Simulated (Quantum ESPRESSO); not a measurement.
# Angle-resolved view of monolayer Al2ZnS4, part 6 of 9

Aim: the bands that angle-resolved photoemission would see on monolayer Al2ZnS4, and the vacuum level.

Quantum ESPRESSO 7.5; DFT, PBEsol, plane waves, ultrasoft GBRV pseudopotentials, scalar-relativistic.

So far. Step 2 (The crystal that the slab is cut from): At this level the gap is 0.39 eV on the k-mesh of the self-consistent run, which can miss the band edges. Step 6 (Projected DOS and spectra): The DOS rests on a finite mesh, so a small value at the Fermi level is uncertain. At the Fermi level the DOS is 0.89 states/eV a cell, and on the broadened curves S 3p holds 40 % of the total there.

## (7) Bands by layer (continued)

A(k,E), middle over k along the path and E. Zero: Fermi level.

Ten even steps from '_' (0.06 eV⁻¹) to '@' (2.75 eV⁻¹), each cell a mean:
```
::........::----::::--++**++==------::::::--------::......::
::::::....__..::==--::........----......::::::::::::....::::
......::::::::::::----::..::----......________________......
____......::::----==========++==::..........______..::..____
________..............--==--::..::--::______..........______
........____________________________::::::....__..::........
________________________________________..::::::::..________
____________________________________________________________
____________________________________________________________
________________..................__________________________
____________________________________________________________
........____..____....::::::::::..........____________......
..::::::::::::--++**##@@@@@@##==----==++++++++====--::::::..
____....--++####**++##@@@@@@%%##++--::..::::::::----::..____
::::--======--::::++**--::--++**####++==::..........::--::::
--------::....::++==..______..----::==++++++======--====----
====--::::::--==--..__________..::--::..::::------::::::--==
..::::----==----::..............::::::::::::::::::----::....
==++++========--....____________..::--::::::::::::--==++====
++++++++====::..__________________..::--------------==++++++
::::..::::::..______________________..::..................::
--------..__............................::--::......::::----
```
Columns: k along the path (Å⁻¹) from 0 to 2.68; rows upwards: E (eV) from -7.7 to 3.73.

A(k,E), bottom over k along the path and E. Zero: Fermi level.

Ten even steps from '0' (0.03 eV⁻¹) to '9' (3.46 eV⁻¹), each cell a mean:
```
000000000002220000000000000000
000000000000000000000000000000
000000000000000000000000000000
000000000000000000000000000000
000000000000000000000000000000
000000000000000000000000000000
000000000013431000000000000000
000000001344345321000000000000
332222233331012324433333333333
000012334422222342234433210000
000013122000000022000111221000
001221220000000001200000012100
223211100000000000121000001222
210001000000000000000000000012
111111100000000000111000000001
111110000000000000001210011111
221100000000000000000122221222
443221111122222211122233333444
988877777889998887888999988889
556767888888888888888777776655
001111122222222222211111111100
000000000000000000000000000000
```
Columns: k along the path (Å⁻¹) from 0 to 2.68; rows upwards: E (eV) from -7.7 to 3.73.

Peaks of A(k,E) at the labelled points: for each region the eleven nearest the zero at most, each over 6 % of that point's highest, and the highest may be left out; weight and spread sum the levels within three half widths or 0.3 eV, so near peaks share levels. Peaks of the spectral function, the first 40 of 101 rows:

```csv
point,weight on,E (eV),A (1/eV),weight near the peak,rms spread of levels (eV)
K,total,-5.52,2.953,4,0.227
K,total,-4.86,3.736,2,0.042
K,total,-4.2,3.064,2,0.097
K,total,-3.04,2.004,2,0.272
K,total,-2.52,1.928,2,0.272
K,total,-0.66,1.708,1,0
K,total,0.9,1.723,1,0
K,total,2.22,1.807,1,0
K,total,3.32,3.122,2,0.067
K,top,-7.08,1.421,1.065,0.242
K,top,-6.5,0.629,1.307,0.409
K,top,-4.88,0.881,0.49,0.029
K,top,-4.24,0.94,0.665,0.195
K,top,-2.5,0.139,0.08,0.216
K,top,0.9,0.949,0.566,0
K,top,2.22,1.219,0.709,0
K,top,3.34,1.262,0.753,0.066
K,middle,-7.06,0.589,0.806,0.233
K,middle,-6.34,1.85,1.866,0.225
K,middle,-4.82,1.72,1.178,0.213
K,middle,-4.08,1.4,0.871,0.082
K,middle,-2.5,1.062,0.726,0.19
K,middle,0.9,0.558,0.328,0
K,middle,2.22,0.507,0.267,0
K,middle,3.28,1.449,0.964,0.064
K,bottom,-6.06,4.398,4.355,0.278
K,bottom,-5.52,2.176,3.131,0.247
K,bottom,-4.9,1.061,1.37,0.28
K,bottom,-4.24,0.834,0.465,0.146
K,bottom,-3.04,1.502,1.076,0.213
K,bottom,-0.66,1.529,0.942,0
Γ,total,-5.28,2.344,1,0
Γ,total,-4.54,3.63,2,0
Γ,total,-3.64,2.506,3,0.222
Γ,total,-3.2,4.067,5,0.356
Γ,total,-2.72,3.876,4,0.239
Γ,total,-1.26,1.857,1,0
Γ,total,0.14,4.722,3,0.046
Γ,total,1.48,2.255,2,0.194
Γ,total,1.82,2.373,2,0.194
```

States with weight above 0.08 nearest the zero at K of the zone, within the window kept, -8.0 to 3.8 eV (levels that the program groups as degenerate share a row):

```csv
E (eV),"weight, total","weight, top","weight, middle","weight, bottom"
-4.81,1.00,0.07,0.86,0.02
-4.26,1.00,0.46,0.20,0.34
-4.06,1.00,0.14,0.67,0.11
-3.05,1.00,0.02,0.10,0.87
-2.50,1.00,0.07,0.62,0.20
-0.66,1.00,0.01,0.03,0.94
0.89,1.00,0.57,0.33,0.03
2.22,1.00,0.71,0.27,0.01
3.25,1.00,0.32,0.63,0.01
3.38,1.00,0.44,0.33,0.12
```

States with weight above 0.08 nearest the zero at Γ of the zone, within the window kept, -8.0 to 3.8 eV (levels that the program groups as degenerate share a row):

```csv
E (eV),"weight, total","weight, top","weight, middle","weight, bottom"
-3.20,2.00,0.08,1.83,0.00
-2.72,2.00,0.04,1.88,0.01
-1.26,1.00,0.08,0.27,0.63
0.07,1.00,0.86,0.10,0.03
0.17,2.00,0.00,0.01,1.99
1.45,1.00,0.15,0.74,0.05
1.84,1.00,0.05,0.88,0.02
2.55,2.00,1.75,0.22,0.00
2.83,1.00,0.66,0.06,0.00
3.57,1.00,0.03,0.11,0.85
```

States with weight above 0.08 nearest the zero at M of the zone, within the window kept, -8.0 to 3.8 eV (levels that the program groups as degenerate share a row):

```csv
E (eV),"weight, total","weight, top","weight, middle","weight, bottom"
-4.27,1.00,0.57,0.37,0.01
-3.03,1.00,0.05,0.58,0.26
-2.87,1.00,0.04,0.88,0.02
-1.37,1.00,0.00,0.02,0.97
-0.77,1.00,0.01,0.07,0.91
-0.12,1.00,0.86,0.11,0.01
0.43,1.00,0.24,0.70,0.01
1.56,1.00,0.61,0.32,0.03
2.98,1.00,0.30,0.57,0.06
3.58,1.00,0.13,0.57,0.22
```

Wall times in the study that this comes from, which may hold more runs than are used here (Quantum ESPRESSO's pw.x, PBEsol, Al2ZnS4, 7 atoms, cutoff 544.2 eV), all on 4 MPI ranks of Arm Neoverse V2, shared host:

| run | k-mesh | wall time |
| --- | --- | --- |
| SCF | 12×12×1 | 3.3 min |
| bands at fixed density | – | 70 s |

Each time is that of one step. Some steps read the files of earlier runs, which need not all be listed here.

(Part 6 of 9 ends here.)

[Logs are printed without paths, hosts, clocks, repeated set-up lines and the standing remarks that a program may print on its own settings, such as how far it seeks lower states.]

[Hosts, paths, dates, database ids (printed as entryN), source tags and the programs' standing remarks are cut or masked in the printed files.]

[Maps of the electrostatic potential energy from the unnamed code leave out the sawtooth potential of an applied field or a dipole correction, so their vacuum need not be flat; work functions include it.]
